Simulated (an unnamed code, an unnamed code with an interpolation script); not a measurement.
## From a coarse GW mesh to bands everywhere: Ba2NaReO6 (Fm-3m)

Wanted: quasiparticle gap and band widths of Ba2NaReO6 (Fm-3m) over the whole zone.

Main program and level: unnamed code; LDA, Wannier functions and G0W0, plane waves, PAW.

## 1. Set-up

Symmetry: Fm-3m, No. 225, cubic system. The conventional cell has a = 8.278 Å, b = 8.278 Å, c = 8.278 Å, α = 90.00°, β = 90.00°, γ = 90.00°. Nearest to Na lie 6 O at 2.28 Å. Nearest to Ba lie 12 O at 2.93 Å. Re has 6 O at 1.85 Å nearest. Nearest to O lie 1 Re at 1.85 Å and 1 Na at 2.28 Å and 4 Ba at 2.93 Å. Farther neighbours and most contacts between anions are not listed.

The cell and positions come from the Crystallography Open Database and are kept as given unless a step says otherwise. Spin-orbit coupling is left out unless a step names it.

## 2. LDA bands

The cheap functional maps the bands first; the places of the edges decide which points the dearer methods must see.

This step: DFT, LDA, plane waves, PAW; PAW set soft_1.

File input.yaml:

```yaml
crystal:
  lattice:
    - [0.0, 4.139, 4.139]
    - [4.139, 0.0, 4.139]
    - [4.139, 4.139, 0.0]
  atoms:
    - { symbol: Na, position: [0.5, 0.5, 0.5] }
    - { symbol: Ba, position: [0.25, 0.25, 0.25] }
    - { symbol: Ba, position: [0.75, 0.75, 0.75] }
    - { symbol: Re, position: [0.0, 0.0, 0.0] }
    - { symbol: O, position: [0.776, 0.224, 0.224] }
    - { symbol: O, position: [0.224, 0.776, 0.224] }
    - { symbol: O, position: [0.224, 0.776, 0.776] }
    - { symbol: O, position: [0.776, 0.224, 0.776] }
    - { symbol: O, position: [0.224, 0.224, 0.776] }
    - { symbol: O, position: [0.776, 0.776, 0.224] }
kpoints:
  mp_grid: { grid: [4, 4, 4] }
  band_path:
    path:
      - [[0.0, 0.0, 0.0], [0.5, 0.0, 0.5], [0.625, 0.25, 0.625]]
      - [[0.375, 0.375, 0.75], [0.0, 0.0, 0.0], [0.5, 0.5, 0.5], [0.5, 0.25, 0.75], [0.5, 0.0, 0.5]]
    npoints: 10
hamiltonian:
  xc: lda
  pseudopotentials: { kind: paw, paw: { folder: soft_1 }, xc_functional: pbe }
scf:
  occupations: { method: fermi_dirac, width: 0.02 }
  n_extra_bands: 75
output:
  eigenvalues: true
  fatbands: true
  write_density: true
  write_potential: true
  elf: true
  volumetric_format: npy
```

On the command line:

```sh
$ dft run input.yaml --threads 8 --pin off --max-ram 18432MiB --backend cpu --events-out ev --progress --plain --runs-dir out
```

Numbers of over 12 decimals in the logs are rounded to 6 here.

Log:

```text
scf.n_extra_bands = 75 over 40 filled bands (N_el = 80.0): the run solves 115 bands
Engine: dft, x86_64-unknown-linux-gnu
Pseudopotentials: kind: paw
Pseudopotential: Na, paw, valence charge 9, recommended cutoff 420 eV (normal), soft_1/Na.paw
Pseudopotential: Ba, paw, valence charge 10, recommended cutoff 420 eV (normal), soft_1/Ba.paw
Pseudopotential: Re, paw, valence charge 15, recommended cutoff 420 eV (normal), soft_1/Re.paw
Pseudopotential: O, paw, valence charge 6, recommended cutoff 420 eV (normal), soft_1/O.paw
Functional definition: SPW92
  exchange = slater_x
  correlation = pw_c
Crystal: 10 atoms, lattice volume = 141.813 Å³
Basis set: ecut = 420 eV, 2733 PW (Γ)
Bands: 115, of which v1, the nominal top of the filled ones, is band 40 counted from 1 (39 counted from 0)
Symmetry: 48 space group operations
Space group: Fm-3m (ITA 225), of the structure as read, at distance tolerance 5.2e-5 Å
k-points: 8 of 64
Non-local potential: Na, projectors of the file, l = 0: 3, l = 1: 2, l = 2: 1
Non-local potential: Ba, projectors of the file, l = 0: 3, l = 1: 2, l = 2: 2, l = 3: 2
Non-local potential: Re, projectors of the file, l = 0: 3, l = 1: 2, l = 2: 2, l = 3: 1
Non-local potential: O, projectors of the file, l = 0: 2, l = 1: 2, l = 2: 1
PAW form: soft (Blöchl's): semilocal exchange-correlation on the pseudo side does not see the compensation charge
PAW frozen core: Na, regenerated for the run's functional, and the local potential with it (the file was generated under x = pbe(κ = 0.804, μ = 0.219515), c = pbe(β = 0.066725))
PAW frozen core: Ba, regenerated for the run's functional, and the local potential with it (the file was generated under x = pbe(κ = 0.804, μ = 0.219515), c = pbe(β = 0.066725))
PAW frozen core: Re, regenerated for the run's functional, and the local potential with it (the file was generated under x = pbe(κ = 0.804, μ = 0.219515), c = pbe(β = 0.066725))
PAW frozen core: O, regenerated for the run's functional, and the local potential with it (the file was generated under x = pbe(κ = 0.804, μ = 0.219515), c = pbe(β = 0.066725))
PAW one-centre angular grid: Na, 110 points (default); XC on 64 Gauss nodes
PAW one-centre angular grid: Ba, 194 points (default); XC on 64 Gauss nodes
PAW one-centre angular grid: Re, 590 points (default); XC on 64 Gauss nodes
PAW one-centre angular grid: O, 110 points (default); XC on 64 Gauss nodes
Initial density: superposition of atomic densities (chi_scale 0.1, normalization cell, long waves kept (reshape's long-wave potential 0.01 eV rms))
Initial wavefunctions: pseudopotential atomic-orbital guess
Functional: x = slater, c = lda
SCF iter   1: F=—  HF=-26979.630045 eV  |F-HF|=—  |Δ(HF+E_count)|=         —  Δρ=7.72e-2  dr2=1.76e1  ethr=3.10e-3  ⟨swp⟩=6.2  Hψ=4801  notcnv=0  defer=285
preconditioner: auto → Resta (q_TF=auto, 2.480 Å⁻¹)  ε∞=2.1  [insulator: Δε(μ)=3.160 eV  Ē_g=23.794 eV  σ=0.020 eV  W_gap=1.00  n_scr=26 (ndim 8)  ℏωp=25.3 eV  f_vac=0.000  D(μ)=0.00/eV (n_scr^D=0)  ε∞_Penn≈2.1]
SCF iter   2: F=—  HF=-26976.057349 eV  |F-HF|=—  |Δ(HF+E_count)|=    3.57e0  Δρ=3.62e-2  dr2=3.93e0  ethr=3.10e-3  ⟨swp⟩=2.0  Hψ=1310  notcnv=0  defer=549
SCF iter   3: F=—  HF=-26975.156507 eV  |F-HF|=—  |Δ(HF+E_count)|=   9.01e-1  Δρ=4.82e-3  dr2=2.66e-2  ethr=3.10e-3  ⟨swp⟩=2.9  Hψ=634  notcnv=0  defer=549
SCF iter   4: F=—  HF=-26975.150492 eV  |F-HF|=—  |Δ(HF+E_count)|=   6.01e-3  Δρ=1.52e-3  dr2=2.74e-3  ethr=3.32e-5  ⟨swp⟩=2.0  Hψ=1111  notcnv=0  defer=550
SCF iter   5: F=—  HF=-26975.150110 eV  |F-HF|=—  |Δ(HF+E_count)|=   3.82e-4  Δρ=2.36e-4  dr2=5.26e-5  ethr=3.43e-6  ⟨swp⟩=3.0  Hψ=809  notcnv=0  defer=550
SCF iter   6: F=—  HF=-26975.150112 eV  |F-HF|=—  |Δ(HF+E_count)|=   1.85e-6  Δρ=6.20e-5  dr2=3.73e-6  ethr=6.58e-8  ⟨swp⟩=2.0  Hψ=582  notcnv=0  defer=550
SCF iter   7: F=—  HF=-26975.150111 eV  |F-HF|=—  |Δ(HF+E_count)|=   1.20e-6  Δρ=1.03e-5  dr2=1.74e-7  ethr=4.66e-9  ⟨swp⟩=2.0  Hψ=681  notcnv=0  defer=550
SCF iter   8: F=-26975.150111 eV  HF=-26975.150111 eV  |F-HF|=1.56e-8  |Δ(HF+E_count)|=   2.05e-8  Δρ=3.33e-6  dr2=1.91e-8  ethr=1.25e-10  ⟨swp⟩=9.5  Hψ=5906  notcnv=0
SCF 1 converged in 8 iterations: F = -26975.150111 eV  dr2 = 1.91e-8
[...]
NSCF: frozen V_eff on 62 k-points
SCF converged after 8 iterations
Free energy (F): -26975.150111 eV
Harris-Foulkes:  -26975.150111 eV  (|F-HF|=1.56e-8)
Internal energy: -26975.150111 eV  (E = F + TS)
E sigma→0 (E₀):  -26975.150111 eV
Fermi energy:    9.451685 eV
--- Per-component energies (eV) ---
  E_band       = -469.093832
  E_kinetic    = 1961.895740
  E_local      = -5743.366782  (includes V_loc(G=0)·N_el)
  E_nonlocal   = 877.941832
  E_hartree    = 2090.665729
  E_xc         = -1208.352668
  E_vxc        = -1140.874076  (∫ρ·V_xc dr)
  E_paw        = -19682.505246  (= ΣΔE_a)
  E_vpaw       = -606.026058  (= ΣTr[D̂ρ^β])
  E_aug_tail   = 0.004918  (compensation charges beyond the density's cutoff)
  E_ewald      = -5273.040263
  E_core_change = 1.606629  (= ΣΔE_core)
  E_smearing   = -0.000000  (= −TS)
  E_closure    = 0.000000  (closes the sum)
  Σ components = -26975.150111   (vs F -26975.150111, Δ=0.00e0)
--- Band table (eV; the first three rows and the last of 8) ---
  k-point 0: bands = [... 36 lower, 7.9594, 8.3970, 8.3970, 8.3970, 11.1619, 11.1619, 11.1619, 13.1083, ... 71 higher]
  k-point 1: bands = [... 36 lower, 7.8528, 8.2334, 8.2334, 8.2795, 11.1057, 11.2279, 11.2279, 13.8048, ... 71 higher]
  k-point 2: bands = [... 36 lower, 7.8467, 7.9794, 7.9794, 8.1331, 11.0813, 11.2599, 11.2599, 15.1072, ... 71 higher]
  k-point 7: bands = [... 36 lower, 7.6270, 7.6444, 8.0818, 8.0818, 11.0541, 11.0541, 11.6155, 15.2170, ... 71 higher]
```

Elapsed: 6.4 s, on 8 threads of AMD EPYC 7B13 (Zen 3), shared host; peak memory 1.2 GiB; 47 s of CPU time.

In the SCF lines HF is the Harris–Foulkes energy and dr2 the Hartree energy of the density residual, in eV; the loop may stop once dr2 is under the threshold and the program's other checks hold. Hψ counts applications of the Hamiltonian.

This step gave:

```yaml
filled_bands: 40
gap: 2.098 eV
valence_top_at: Γ
conduction_bottom_at: X
least_direct_gap: 2.144 eV
```

The gap is indirect, with the least direct gap 0.05 eV higher.

The electronic bands at the labelled points (eV, zero at the top of the highest nominally filled band):

| point | band 37 | band 38 | band 39 | band 40 | band 41 | band 42 | band 43 | band 44 |
| --- | --- | --- | --- | --- | --- | --- | --- | --- |
| Γ | -0.44 | 0.00 | 0.00 | 0.00 | 2.76 | 2.76 | 2.76 | 4.71 |
| halfway | -0.64 | -0.27 | -0.27 | -0.02 | 2.41 | 3.01 | 3.01 | 5.49 |
| X | -0.72 | -0.67 | -0.67 | -0.05 | 2.10 | 3.23 | 3.23 | 6.21 |
| halfway | -0.69 | -0.69 | -0.66 | -0.08 | 2.18 | 3.17 | 3.19 | 6.32 |
| U | -0.64 | -0.59 | -0.59 | -0.17 | 2.38 | 3.03 | 3.11 | 6.58 |
| jump to K | -0.64 | -0.59 | -0.59 | -0.17 | 2.38 | 3.03 | 3.11 | 6.58 |
| halfway | -0.59 | -0.23 | -0.22 | -0.17 | 2.70 | 2.85 | 2.86 | 5.64 |
| Γ | -0.44 | 0.00 | 0.00 | 0.00 | 2.76 | 2.76 | 2.76 | 4.71 |
| halfway | -0.54 | -0.16 | -0.16 | -0.12 | 2.71 | 2.83 | 2.83 | 5.41 |
| L | -0.55 | -0.42 | -0.42 | -0.26 | 2.68 | 2.86 | 2.86 | 6.71 |
| halfway | -0.63 | -0.53 | -0.36 | -0.30 | 2.69 | 2.75 | 3.04 | 6.73 |
| W | -0.77 | -0.75 | -0.32 | -0.32 | 2.66 | 2.66 | 3.22 | 6.82 |
| halfway | -0.74 | -0.72 | -0.58 | -0.12 | 2.27 | 3.05 | 3.22 | 6.43 |
| X | -0.72 | -0.67 | -0.67 | -0.05 | 2.10 | 3.23 | 3.23 | 6.21 |

ELF in the ac plane of the conventional cell at fractional y = 0.000, with atoms of Na and Re and O within 0.2 Å of it. It is the smooth field of the valence electrons, not physical close to the nuclei.

Ten even steps from '_' (0.01) to '@' (0.83), each cell a mean:
```
##%%==##%%##@@%%::::**++**==..**@@%%##%%==**%%
**++::++%%@@@@##..__--++==..__==%%@@@@##----**
++==::::==****--______....____..++****--::--==
%%%%++........____--++****==..__......__--##%%
++%%%%--________::##@@@@@@%%==..______..**@@##
##@@%%--________==%%@@##%%@@**..______..**@@%%
@@@@##::________--%%%%++##@@++..______..++%%@@
**++--____........++%%%%%%##--__......__..==**
..______--****==::::==++==--..--++**==..____..
++--__..##@@@@%%++::++****----##@@@@%%==__..==
++**::::@@@@##%%##==%%##%%**==%%##%%@@**..==**
==**::--@@@@++####++%%**##**++%%++##@@**..++++
**++..::%%@@%%@@**--##%%%%++==%%%%@@@@++__--**
::..__..++%%%%##--::--++==::::++%%%%##--____::
::::..__..----::..--**####++::..--==::____..::
@@%%++..________::##@@##%%%%==..________--##%%
@@@@%%--________--%%%%++##@@**..______..**@@@@
++@@%%--________--%%@@@@@@@@**..______..**@@##
##@@##::________..++%%@@@@##--________..==%%%%
##**--..::----..__..::--::..____::----..::++##
==--::--##%%%%++..__..::::____--##%%%%++::::==
%%**--**@@@@@@%%::..++****--__++@@@@%%%%==++%%
**%%==####++@@@@::::**==++++..**@@##++%%++**##
```
Columns run along a (8.3 Å), rows up along c (8.3 Å), edges of the conventional cell, whose origin can differ from the input's. Atoms in or near the plane, at fractional coordinates: Na at (0.50, 0.00), Na at (0.00, 0.50), Re at (0.00, 0.00), Re at (0.50, 0.50), O at (0.22, 0.00), O at (0.72, 0.50), O at (0.78, 0.00), O at (0.28, 0.50), O at (0.00, 0.22), O at (0.50, 0.72), O at (0.50, 0.28), O at (0.00, 0.78).

Electrostatic potential energy in the ac plane of the conventional cell at fractional y = 0.000, with atoms of Na and Re and O within 0.2 Å of it. With pseudopotentials it is smooth inside the atoms' cores, unlike the true potential.

Values in eV, 12 rows by 16 columns, each cell a mean:
```
-54 -25  -3 -20  -9  12   8 -26 -36   1  12   0 -20  -8 -12 -49
-13   5  12  13  13  14  13  11  11  12  14  14  13  13   9  -8
-33  -1  13  13  13  13  12  -9 -15   7  14  13  13  13   9 -26
 -4  11  14  13  13  13   9 -24 -31   0  13  13  13  13  13   0
  7  11  13  13  10  11   6 -12 -17   1  11  10  12  14  12   8
-50  -4  12  -6 -30 -16 -17 -56 -60 -32  -9 -30 -17  11   6 -39
-36   1  12   0 -20  -8 -12 -49 -54 -25  -3 -20  -9  12   8 -26
 11  12  14  14  13  13   9  -8 -13   5  12  13  13  14  13  11
-15   7  14  13  13  13   9 -26 -33  -1  13  13  13  13  12  -9
-31   0  13  13  13  13  13   0  -4  11  14  13  13  13   9 -24
-17   1  11  10  12  14  12   8   7  11  13  13  10  11   6 -12
-60 -32  -9 -30 -17  11   6 -39 -50  -4  12  -6 -30 -16 -17 -56
```
Columns run along a (8.3 Å; values clipped at the 3rd and 97th percentile), rows up along c (8.3 Å), edges of the conventional cell, whose origin can differ from the input's. Atoms in or near the plane, at fractional coordinates: Na at (0.50, 0.00), Na at (0.00, 0.50), Re at (0.00, 0.00), Re at (0.50, 0.50), O at (0.22, 0.00), O at (0.72, 0.50), O at (0.78, 0.00), O at (0.28, 0.50), O at (0.00, 0.22), O at (0.50, 0.72), O at (0.50, 0.28), O at (0.00, 0.78).

## 3. Wannier functions (O:2p Re:5d) on 8×8×8

Localised functions give a small Hamiltonian that interpolates between mesh points at no cost.

This step: maximally localised Wannier functions, LDA, plane waves, PAW; PAW set soft_1.

input.yaml, the sections that differ from step 2:

```yaml
kpoints:
  mp_grid: { grid: [4, 4, 4] }
scf:
  occupations: { method: fixed }
  n_extra_bands: 75
output:
  wannier:
    kmesh: [8, 8, 8]
    projections: [{ species: O, l: p, shell: 2 }, { species: Re, l: d, shell: 5 }]
    minimise: true
    write_hr: true
    seedname: w
    conv_tol: 1.0e-06
    max_iter: 20000
    stability_check: false
    disentanglement:
      window: [3.06, 18.09]
      frozen_window: [3.06, 13.1]
      conv_tol: 1.0e-08
# crystal, hamiltonian: as in step 2
```

Log:

```text
[...]
Crystal: 10 atoms, lattice volume = 141.813 Å³
Basis set: ecut = 420 eV, 2733 PW (Γ)
Bands: 115, of which v1, the nominal top of the filled ones, is band 40 counted from 1 (39 counted from 0)
Symmetry: 48 space group operations
[...]
k-points: 8 of 64
[...]
SCF iter   1: F=—  HF=-26979.631606 eV  |F-HF|=—  |Δ(HF+E_count)|=         —  Δρ=7.74e-2  dr2=1.77e1  ethr=3.10e-3  ⟨swp⟩=4.6  Hψ=3229  notcnv=0  defer=563
[...]
SCF iter   9: F=-26975.150111 eV  HF=-26975.150111 eV  |F-HF|=4.38e-9  |Δ(HF+E_count)|=   5.01e-9  Δρ=2.15e-6  dr2=4.64e-9  ethr=8.53e-11  ⟨swp⟩=1.0  Hψ=1537  notcnv=0
SCF 1 converged in 9 iterations: F = -26975.150111 eV  dr2 = 4.64e-9
[...]
NSCF: frozen V_eff on 32 k-points
the Wannier pass solved 32 of the 512 points of its mesh, and has the states at the others by symmetry: states obtained by the crystal's operations at points that were solved too leave a residual of 5.52e-13 eV (read by the count's bands and the next), within 5.56e-6 eV
SCF converged after 9 iterations
Free energy (F): -26975.150111 eV
[...]
Internal energy: -26975.150111 eV  (E = F + TS)
E sigma→0 (E₀):  -26975.150111 eV
Fermi energy:    8.397039 eV
[...]
--- Band table (eV; the first three rows and the last of 8) ---
  k-point 0: bands = [... 36 lower, 7.9594, 8.3970, 8.3970, 8.3970, 11.1619, 11.1619, 11.1619, 13.1083, ... 71 higher]
  k-point 1: bands = [... 36 lower, 7.8528, 8.2335, 8.2335, 8.2796, 11.1057, 11.2279, 11.2279, 13.8049, ... 71 higher]
  k-point 2: bands = [... 36 lower, 7.8467, 7.9795, 7.9795, 8.1332, 11.0813, 11.2599, 11.2599, 15.1072, ... 71 higher]
  k-point 7: bands = [... 36 lower, 7.6270, 7.6445, 8.0818, 8.0818, 11.0541, 11.0541, 11.6155, 15.2170, ... 71 higher]
Wannier search: line search 1 of at most 20000: gauge-dependent spread (as the search counts it) 0.8821343 Å², largest recent change 5.4e-2 Å² against conv_tol 1.0e-6 Å², 0 stops escaped
```

Wall time 25 s (8 threads); peak memory 3.6 GiB.

Numbers from this step:

| Item | Value |
| --- | --- |
| gauge-invariant spread | 29.92 Å² |
| diagonal spread | 0.001297 Å² |
| off-diagonal spread | 0.6910 Å² |
| total spread | 30.61 Å² |
| least projectability | 0.4053 |
| localisation steps | 50 |
| disentanglement steps | 223 |
| r.m.s. interpolation error | 5.21e-5 eV |
| r.m.s. error near the gap | 5.94e-5 eV |

Near the gap the model misses directly solved bands by 0.1 meV r.m.s. and by 0 meV at most in the window tested. This tests the starting bands, not the corrections carried with them.

Wannier functions, by row:

| function | x (Å) | y (Å) | z (Å) | spread (Å²) | nearest atom | distance (Å) |
| --- | --- | --- | --- | --- | --- | --- |
| 1 | 1.855 | 4.139 | 4.139 | 1.304 | O5 | 0 |
| 2 | 1.956 | 4.139 | 4.139 | 1.051 | O5 | 0.102 |
| 3 | 1.855 | 4.139 | 4.139 | 1.304 | O5 | 0 |
| 4 | 4.139 | 1.855 | 4.139 | 1.304 | O6 | 0 |
| 5 | 4.139 | 1.855 | 4.139 | 1.304 | O6 | 0 |
| 6 | 4.139 | 1.956 | 4.139 | 1.051 | O6 | 0.102 |
| 7 | 6.423 | 4.139 | 4.139 | 1.304 | O7 | 0 |
| 8 | 6.322 | 4.139 | 4.139 | 1.051 | O7 | 0.102 |
| 9 | 6.423 | 4.139 | 4.139 | 1.304 | O7 | 0 |
| 10 | 4.139 | 6.423 | 4.139 | 1.304 | O8 | 0 |
| 11 | 4.139 | 6.423 | 4.139 | 1.304 | O8 | 0 |
| 12 | 4.139 | 6.322 | 4.139 | 1.051 | O8 | 0.102 |
| 13 | 4.139 | 4.139 | 1.956 | 1.051 | O9 | 0.102 |
| 14 | 4.139 | 4.139 | 1.855 | 1.304 | O9 | 0 |
| 15 | 4.139 | 4.139 | 1.855 | 1.304 | O9 | 0 |
| 16 | 4.139 | 4.139 | 6.322 | 1.051 | O10 | 0.102 |
| 17 | 4.139 | 4.139 | 6.423 | 1.304 | O10 | 0 |
| 18 | 4.139 | 4.139 | 6.423 | 1.304 | O10 | 0 |
| 19 | 0 | 0 | 0 | 2.225 | Re4 | 0 |
| 20 | 0 | 0 | 0 | 1.402 | Re4 | 0 |
| 21 | 0 | 0 | 0 | 1.402 | Re4 | 0 |
| 22 | 0 | 0 | 0 | 2.225 | Re4 | 0 |
| 23 | 0 | 0 | 0 | 1.402 | Re4 | 0 |

Frozen up to 4.70 eV; above it the model need not follow the bands. The electronic bands at the labelled points (eV, zero at the valence-band top):

| point | band 37 | band 38 | band 39 | band 40 | band 41 | band 42 | band 43 | band 44 |
| --- | --- | --- | --- | --- | --- | --- | --- | --- |
| Γ | -0.44 | 0.00 | 0.00 | 0.00 | 2.76 | 2.76 | 2.76 | 9.17 |
| halfway | -0.64 | -0.27 | -0.27 | -0.02 | 2.41 | 3.01 | 3.01 | 8.38 |
| X | -0.72 | -0.67 | -0.67 | -0.05 | 2.10 | 3.23 | 3.23 | 7.43 |
| halfway | -0.69 | -0.69 | -0.66 | -0.08 | 2.18 | 3.17 | 3.19 | 7.52 |
| U | -0.64 | -0.59 | -0.59 | -0.17 | 2.38 | 3.03 | 3.11 | 7.78 |
| jump to K | -0.64 | -0.59 | -0.59 | -0.17 | 2.38 | 3.03 | 3.11 | 7.78 |
| halfway | -0.59 | -0.23 | -0.22 | -0.17 | 2.70 | 2.85 | 2.86 | 8.81 |
| Γ | -0.44 | 0.00 | 0.00 | 0.00 | 2.76 | 2.76 | 2.76 | 9.17 |
| halfway | -0.54 | -0.16 | -0.16 | -0.12 | 2.71 | 2.83 | 2.83 | 8.96 |
| L | -0.55 | -0.42 | -0.42 | -0.26 | 2.68 | 2.86 | 2.86 | 8.75 |
| halfway | -0.63 | -0.53 | -0.36 | -0.30 | 2.69 | 2.75 | 3.04 | 8.25 |
| W | -0.77 | -0.75 | -0.32 | -0.32 | 2.66 | 2.66 | 3.22 | 7.82 |
| halfway | -0.74 | -0.72 | -0.58 | -0.12 | 2.27 | 3.05 | 3.22 | 7.60 |
| X | -0.72 | -0.67 | -0.67 | -0.05 | 2.10 | 3.23 | 3.23 | 7.43 |

The same for Kohn-Sham, solved directly:

| point | band 37 | band 38 | band 39 | band 40 | band 41 | band 42 | band 43 | band 44 |
| --- | --- | --- | --- | --- | --- | --- | --- | --- |
| Γ | -0.44 | 0.00 | 0.00 | 0.00 | 2.76 | 2.76 | 2.76 | 4.71 |
| X | -0.72 | -0.67 | -0.67 | -0.05 | 2.10 | 3.23 | 3.23 | 6.21 |
| U | -0.64 | -0.59 | -0.59 | -0.17 | 2.38 | 3.03 | 3.11 | 6.58 |
| K | -0.64 | -0.59 | -0.59 | -0.17 | 2.38 | 3.03 | 3.11 | 6.58 |
| Γ | -0.44 | 0.00 | 0.00 | 0.00 | 2.76 | 2.76 | 2.76 | 4.71 |
| L | -0.55 | -0.42 | -0.42 | -0.26 | 2.68 | 2.86 | 2.86 | 6.71 |
| W | -0.77 | -0.75 | -0.32 | -0.32 | 2.66 | 2.66 | 3.22 | 6.82 |
| X | -0.72 | -0.67 | -0.67 | -0.05 | 2.10 | 3.23 | 3.23 | 6.21 |

(Continued in part 2 of 2.)

[Paths, hosts, dates, memory and timing lines, banners, echoed tables and standing remarks are left out of the program output.]

[Logs are printed without paths, hosts, clocks, repeated set-up lines and the standing remarks that a program may print on its own settings, such as how far it seeks lower states.]

[Runs of the session that timed out or met a known fault of the program may be left out.]

[Hosts, paths, dates, database ids (printed as entryN), source tags and the programs' standing remarks are cut or masked in the printed files.]
